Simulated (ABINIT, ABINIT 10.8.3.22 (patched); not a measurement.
# Li3OBr (Pm-3m): RPA correlation energy against the basis

Wanted: RPA correlation energy of Li3OBr (Pm-3m), with cost.

Main program and level: ABINIT 10.8.3.22 (patched build); LDA and many-body steps on it, plane waves.

### Step 1. Set-up

It takes space group Pm-3m (No. 221, cubic). The conventional cell has a = 3.949 Å, b = 3.949 Å, c = 3.949 Å, α = 90.00°, β = 90.00°, γ = 90.00°. Nearest to Li lie 2 O at 1.97 Å and 4 Br at 2.79 Å and 8 Li at 2.79 Å. Br has 12 Li at 2.79 Å nearest. Nearest to O lie 6 Li at 1.97 Å. Farther neighbours and most contacts between anions are not listed.

The cell and positions are those that the Materials Project relaxed with its own functionals (PBE, PBE+U or r2SCAN), kept fixed.

### Step 2. Empty states on the mesh, 2×2×2 mesh, 212 bands

This step: ABINIT 10.8.3.22 (patched build); DFT, LDA, plane waves, norm-conserving pseudopotentials.

The sums over transitions need many empty states on a uniform mesh; this step solves for them.

Contents of run.abi:

```
acell 3*1.0 Angstrom
rprim 
  3.948643000000 0.000000000000 0.000000000000
  0.000000000000 3.948643000000 0.000000000000
  0.000000000000 0.000000000000 3.948643000000
ntypat 3
znucl 3 35 8
natom 5
typat 1 1 1 2 3
xred 
  0.500000000000 0.000000000000 0.000000000000
  0.000000000000 0.000000000000 0.500000000000
  0.000000000000 0.500000000000 0.000000000000
  0.500000000000 0.500000000000 0.500000000000
  0.000000000000 0.000000000000 0.000000000000
pp_dirpath "pseudos"
pseudos "Li.upf, Br.upf, O.upf"
ecut 36
ngkpt 2 2 2
nshiftk 1
shiftk 0 0 0
kptopt 1
chksymbreak 0
iscf -2
irdden 1
istwfk *1
nband 212
nbdbuf 18
tolwfr 1e-09
nstep 60
prtvol 0
indata_prefix "in"
outdata_prefix "out"
tmpdata_prefix "tmp"
```

Run with:

```sh
> abinit run.abi > log
```

Numbers of over 12 decimals in the logs are rounded to 6 here.

What it wrote:

```text
.Version 10.8.3.22 of ABINIT. v10.8.2 released Aug 2026.

 Symmetries : space group Pm -3 m (#221); Bravais cP (primitive cubic)
[... echo of the input left out ...]
== DATASET  1 ==================================================================
-   mpi_nproc: 1, omp_nthreads: -1 (-1 if OMP is not activated)

--- !DatasetInfo
iteration_state: {dtset: 1, }
dimensions: {natom: 5, nkpt: 4, mband: 212, nsppol: 1, nspinor: 1, nspden: 1, mpw: 4337, }
cutoff_energies: {ecut:  36.0, pawecutdg:  -1.0, }
electrons: {nelect:   2.20000000E+01, charge:   0.00000000E+00, occopt:   1.00000000E+00, tsmear:   1.00000000E-02, }

 Real(R)+Recip(G) space primitive vectors, cartesian coordinates (Bohr,Bohr^-1):
 R(1)=  7.4618538  0.0000000  0.0000000  G(1)=  0.1340150  0.0000000  0.0000000
 R(2)=  0.0000000  7.4618538  0.0000000  G(2)=  0.0000000  0.1340150  0.0000000
 R(3)=  0.0000000  0.0000000  7.4618538  G(3)=  0.0000000  0.0000000  0.1340150
 Unit cell volume ucvol=  4.1547052E+02 bohr^3
 Angles (23,13,12)=  9.00000000E+01  9.00000000E+01  9.00000000E+01 degrees

 getcut: wavevector=  0.0000  0.0000  0.0000  ngfft=  45  45  45
         ecut(hartree)=     36.000   => boxcut(ratio)=   2.18318

--- Pseudopotential description ------------------------------------------------
- Li Generated using ONCVPSP code by D. R. Hamann
-  3.00000   3.00000  180309                  znucl, zion, pspdat
12 -1012 1 -1 1944                            pspcod,pspxc,lmax,lloc,mmax
     nproj     2     2     0
  pspatm : epsatm=    2.61415252
         --- l  ekb(1:nproj) -->
             0   -4.854561   -1.448487
             1   -2.179236   -0.444438
 pspatm: atomic psp has been read  and splines computed

- Br Generated using ONCVPSP code by D. R. Hamann
- 35.00000   7.00000  180309                  znucl, zion, pspdat
12 -1012 2 -1 1084                            pspcod,pspxc,lmax,lloc,mmax
     nproj     2     2     2
  pspatm : epsatm=   10.24179696
         --- l  ekb(1:nproj) -->
             0    8.567727    0.916355
[...]
pspatm: atomic psp has been read  and splines computed

- O Generated using ONCVPSP code by D. R. Hamann
-  8.00000   6.00000  201201                  znucl, zion, pspdat
12 -1012 2 -1 926                             pspcod,pspxc,lmax,lloc,mmax
     nproj     2     2     1
  pspatm : epsatm=    6.27558587
         --- l  ekb(1:nproj) -->
[...]
2   -1.033686
 pspatm: atomic psp has been read  and splines computed

--------------------------------------------------------------------------------

================================================================================
 prteigrs : about to open file out_EIG
 Non-SCF case, kpt    1 (  0.00000  0.00000  0.00000), residuals and eigenvalues=
  7.12E-11  5.73E-11  7.48E-10  6.30E-11  6.53E-10  3.38E-11  3.21E-11  7.49E-10
  6.73E-11  1.34E-10  1.27E-10  1.25E-10  4.77E-11  3.67E-10  1.15E-10  6.13E-10
  9.96E-10  3.33E-11  6.35E-11  4.25E-10  2.52E-11  1.77E-10  5.57E-10  3.60E-11
[...]
7.24E-05  3.41E-05  1.98E-04  1.25E-03
 -1.4989E+00 -1.4964E+00 -1.4964E+00 -4.8496E-01 -4.4944E-01 -3.9808E-02
 -3.9808E-02 -3.9808E-02  5.3807E-02  5.3807E-02  5.3807E-02  2.3300E-01
  2.9443E-01  2.9443E-01  4.8856E-01  4.8856E-01  4.8856E-01  4.9867E-01
[...]
4.3508E+00  4.3508E+00  4.3508E+00  4.3833E+00  4.3833E+00  4.3833E+00
  4.4175E+00  4.4432E+00  4.4432E+00  4.4432E+00  4.4640E+00  4.4861E+00
  4.4866E+00  4.4967E+00
 prteigrs : prtvol=0 or 1, do not print more k-points.

--- !ResultsGS
iteration_state: {dtset: 1, }
comment   : Summary of ground state results
lattice_vectors:
- [  7.4618538,   0.0000000,   0.0000000, ]
- [  0.0000000,   7.4618538,   0.0000000, ]
- [  0.0000000,   0.0000000,   7.4618538, ]
lattice_lengths: [   7.46185,    7.46185,    7.46185, ]
lattice_angles: [ 90.000,  90.000,  90.000, ] # degrees, (23, 13, 12)
lattice_volume:   4.1547052E+02
convergence: {deltae:  0.000E+00, res2:  0.000E+00, residm:  9.990E-10, diffor:  0.000E+00, }
etotal    :  -5.38859351E+01
entropy   :   0.00000000E+00
fermie    :   6.90579911E-02
cartesian_stress_tensor: null
pressure_GPa: null
xred      :
- [  5.0000E-01,   0.0000E+00,   0.0000E+00, Li]
- [  0.0000E+00,   0.0000E+00,   5.0000E-01, Li]
- [  0.0000E+00,   5.0000E-01,   0.0000E+00, Li]
- [  5.0000E-01,   5.0000E-01,   5.0000E-01, Br]
- [  0.0000E+00,   0.0000E+00,   0.0000E+00,  O]
cartesian_forces: null
force_length_stats: {min: null, max: null, mean: null, }

 Integrated electronic density in atomic spheres:
 ------------------------------------------------
 Atom  Sphere_radius  Integrated_density
[...]
================================================================================

 ----iterations are completed or convergence reached----

 Mean square residual over all n,k,spin=   32.347E-11; max=  99.901E-11
 reduced coordinates (array xred) for    5 atoms
[...]
0.500000000000      0.500000000000      0.500000000000
       0.000000000000      0.000000000000      0.000000000000

 cartesian coordinates (angstrom) at end:
    1      1.974322     0.000000     0.000000
    2      0.000000     0.000000     1.974322
    3      0.000000     1.974322     0.000000
    4      1.974322     1.974322     1.974322
    5      0.000000     0.000000     0.000000
 length scales=  1.889726125908  1.889726125908  1.889726125908 bohr
              =  1.000000000000  1.000000000000  1.000000000000 angstroms
 prteigrs : about to open file out_EIG
 Eigenvalues (hartree) for nkpt=   4  k points:
 kpt#   1, nband=212, wtk=  0.12500, kpt=  0.0000  0.0000  0.0000 (reduced coord)
[...]
4.24981    4.26111    4.26111    4.34382    4.34382    4.34382    4.35084    4.35084
   4.35084    4.38332    4.38332    4.38332    4.41752    4.44315    4.44315    4.44317
   4.46399    4.48610    4.48663    4.49673
 prteigrs : prtvol=0 or 1, do not print more k-points.

== END DATASET(S) ==============================================================
================================================================================

 -outvars: echo values of variables after computation  --------
            nband         212
             nkpt           4
          spgroup         221
 [... the other variables as echoed above ...]

 Calculation completed.
```

Elapsed: 1.7 min, on 1 MPI rank of Arm Neoverse V2, shared host; peak memory 0.13 GiB.

This step gave:

| Item | Value |
| --- | --- |
| gap | 4.253 eV |
| k of the valence top | 0.5, 0.5, 0 |
| k of the conduction bottom | 0.5, 0.5, 0 |
| least direct gap | 4.253 eV |
| k points computed | 4 |
| lowest point of the top converged band, above the valence top | 110.5566 eV |

On this mesh the gap is 4.253 eV.

The density comes from a self-consistent run that is not shown.

### Step 3. RPA energy: 2×2×2 mesh, 41 bands, screening to 43.5 eV

The RPA dielectric matrix is built and inverted for each q.

This step: RPA screening on LDA, plane waves, norm-conserving pseudopotentials.

run.abi: that of step 2 with these lines changed.

```diff
@@ -23,10 +23,15 @@
 chksymbreak 0
-iscf -2
-irdden 1
 istwfk *1
-nband 212
-nbdbuf 18
-tolwfr 1e-09
-nstep 60
-prtvol 0
+occopt 1
+irdwfk 1
+optdriver 3
+nband 41
+ecuteps 1.6
+inclvkb 2
+awtr 1
+symchi 1
+gwcalctyp 1
+nfreqre 0
+nfreqim 8
+gwrpacorr 1
 indata_prefix "in"
```

Run with:

```sh
> abinit run.abi > log
```

What it wrote:

```text
.Version 10.8.3.22 of ABINIT. v10.8.2 released Aug 2026.

 Symmetries : space group Pm -3 m (#221); Bravais cP (primitive cubic)
[... echo of the input left out ...]
== DATASET  1 ==================================================================
-   mpi_nproc: 1, omp_nthreads: -1 (-1 if OMP is not activated)

--- !DatasetInfo
iteration_state: {dtset: 1, }
dimensions: {natom: 5, nkpt: 4, mband: 41, nsppol: 1, nspinor: 1, nspden: 1, mpw: 4337, }
cutoff_energies: {ecut:  36.0, pawecutdg:  -1.0, }
electrons: {nelect:   2.20000000E+01, charge:   0.00000000E+00, occopt:   1.00000000E+00, tsmear:   1.00000000E-02, }

 SCREENING: Calculation of the susceptibility and dielectric matrices

 Based on a program developped by R.W. Godby, V. Olevano, G. Onida, and L. Reining.
 Incorporated in ABINIT by V. Olevano, G.-M. Rignanese, and M. Torrent.
.Using double precision arithmetic ; gwpc =  8

[... cell and pseudopotentials left out ...]
--------------------------------------------------------------------------------

 ==== K-mesh for the wavefunctions ====
 Number of points in the irreducible wedge :     4
[... list of points left out ...]
 Together with 48 symmetry operations and time-reversal symmetry
 yields     8 points in the full Brillouin Zone.

 ==== Q-mesh for the screening function ====
 Number of points in the irreducible wedge :     4
[... list of points left out ...]
 Together with 48 symmetry operations and time-reversal symmetry
 yields     8 points in the full Brillouin Zone.

 setmesh: FFT mesh size selected  =    25x   25x   25
          total number of points  =        15625

 vcoul_init : cutoff-mode = AUXILIARY_FUNCTION
 q-points for optical limit:   1
     1)      0.000010    0.000020    0.000030

- screening: taking advantage of time-reversal symmetry
- Maximum band index for partially occupied states nbvw = 11
- Remaining bands to be divided among processors   nbcw = 30
- Number of bands treated by each node ~30

 Number of electrons calculated from density =   22.0000; Expected =   22.0000
 average of density, n =  0.052952
 r_s =    1.6520
 omega_plasma =   22.1971 [eV]

 calculating chi0 at frequencies [eV] :
  1    0.000000E+00    0.000000E+00
  2    0.000000E+00    1.343289E+03
  3    0.000000E+00    2.404413E+02
[...]
8    0.000000E+00    3.079585E+00
  9    0.000000E+00    5.512287E-01

--------------------------------------------------------------------------------
  q-point number  1        q = ( 0.000000, 0.000000, 0.000000) [r.l.u.]
--------------------------------------------------------------------------------
[... chi0 elements left out ...]
  [... further frequencies ...]

 For q-point:  0.000010 0.000020 0.000030
  dielectric constant =   4.5262
  dielectric constant without local fields =   4.9944

  Average fulfillment of the sum rule on Im[epsilon] for q-point    1 :     45.38  [%]
[... wings left out ...]
  q-point number  2        q = ( 0.500000, 0.000000, 0.000000) [r.l.u.]
--------------------------------------------------------------------------------
[... chi0 elements left out ...]
  [... further frequencies ...]

  Average fulfillment of the sum rule on Im[epsilon] for q-point    2 :     56.39  [%]

 [... 2 further q-points ...]
```

It took 5.1 s on 1 MPI rank; peak memory 0.15 GiB.

This step gave:

| Property | Result |
| --- | --- |
| ε∞ with local fields, on this mesh, along the program's q direction | 4.526 |
| the same without local fields | 4.994 |
| plasma frequency | 22.20 eV |
| plane waves in the screening matrix | 33 |
| RPA correlation energy | -7.582 eV |

Local fields lower ε∞ by 9 %. On a Γ-centred mesh this coarse the value itself is usually too large, while a short band sum pulls it down.

### Step 4. RPA energy: 2×2×2 mesh, 75 bands, screening to 70.7 eV

run.abi: that of step 3 with these lines changed.

```diff
@@ -27,4 +27,4 @@
 optdriver 3
-nband 41
-ecuteps 1.6
+nband 75
+ecuteps 2.6
 inclvkb 2
```

Run with:

```sh
> abinit run.abi > log
```

What it wrote:

```text
.Version 10.8.3.22 of ABINIT. v10.8.2 released Aug 2026.

 Symmetries : space group Pm -3 m (#221); Bravais cP (primitive cubic)
[... echo of the input left out ...]
== DATASET  1 ==================================================================
-   mpi_nproc: 1, omp_nthreads: -1 (-1 if OMP is not activated)

--- !DatasetInfo
iteration_state: {dtset: 1, }
dimensions: {natom: 5, nkpt: 4, mband: 75, nsppol: 1, nspinor: 1, nspden: 1, mpw: 4337, }
cutoff_energies: {ecut:  36.0, pawecutdg:  -1.0, }
electrons: {nelect:   2.20000000E+01, charge:   0.00000000E+00, occopt:   1.00000000E+00, tsmear:   1.00000000E-02, }

 SCREENING: Calculation of the susceptibility and dielectric matrices

 Based on a program developped by R.W. Godby, V. Olevano, G. Onida, and L. Reining.
 Incorporated in ABINIT by V. Olevano, G.-M. Rignanese, and M. Torrent.
.Using double precision arithmetic ; gwpc =  8

[... cell and pseudopotentials left out ...]
--------------------------------------------------------------------------------

 ==== K-mesh for the wavefunctions ====
 Number of points in the irreducible wedge :     4
[...]
- Number of bands treated by each node ~64

 Number of electrons calculated from density =   22.0000; Expected =   22.0000
 average of density, n =  0.052952
 r_s =    1.6520
 omega_plasma =   22.1971 [eV]

 calculating chi0 at frequencies [eV] :
  1    0.000000E+00    0.000000E+00
  2    0.000000E+00    1.343289E+03
  3    0.000000E+00    2.404413E+02
[...]
8    0.000000E+00    3.079585E+00
  9    0.000000E+00    5.512287E-01

--------------------------------------------------------------------------------
  q-point number  1        q = ( 0.000000, 0.000000, 0.000000) [r.l.u.]
--------------------------------------------------------------------------------
[... chi0 elements left out ...]
  [... further frequencies ...]

 For q-point:  0.000010 0.000020 0.000030
  dielectric constant =   4.4871
  dielectric constant without local fields =   5.0159

  Average fulfillment of the sum rule on Im[epsilon] for q-point    1 :     64.42  [%]
[... wings left out ...]
  q-point number  2        q = ( 0.500000, 0.000000, 0.000000) [r.l.u.]
--------------------------------------------------------------------------------
[... chi0 elements left out ...]
  [... further frequencies ...]

  Average fulfillment of the sum rule on Im[epsilon] for q-point    2 :     71.53  [%]

 [... 2 further q-points ...]
```

Wall time 9.4 s (1 MPI rank); peak memory 0.18 GiB.

Numbers from this step:

- ε∞ with local fields, on this mesh, along the program's q direction: 4.487
- the same without local fields: 5.016
- plasma frequency: 22.20 eV
- plane waves in the screening matrix: 81
- RPA correlation energy: -12.87 eV

(Part 1 of 2 ends here.)

[Paths, hosts, dates, memory and timing lines, banners, echoed tables and standing remarks are left out of the program output.]

[Logs are printed without paths, hosts, clocks, repeated set-up lines and the standing remarks that a program may print on its own settings, such as how far it seeks lower states.]

[Runs of the session that timed out or met a known fault of the program may be left out.]

[Hosts, paths, dates, database ids (printed as entryN), source tags and the programs' standing remarks are cut or masked in the printed files.]

[G0W0 gaps are taken among the corrected bands and points alone; a level outside them can change the order at an edge.]

[Where the unnamed code stands beside ABINIT at settings called matched, ABINIT's density can come from a denser mesh and the files from another edition; pairs whose starting gaps differed by over 0.03 eV were left out, so agreement reads better than it is.]
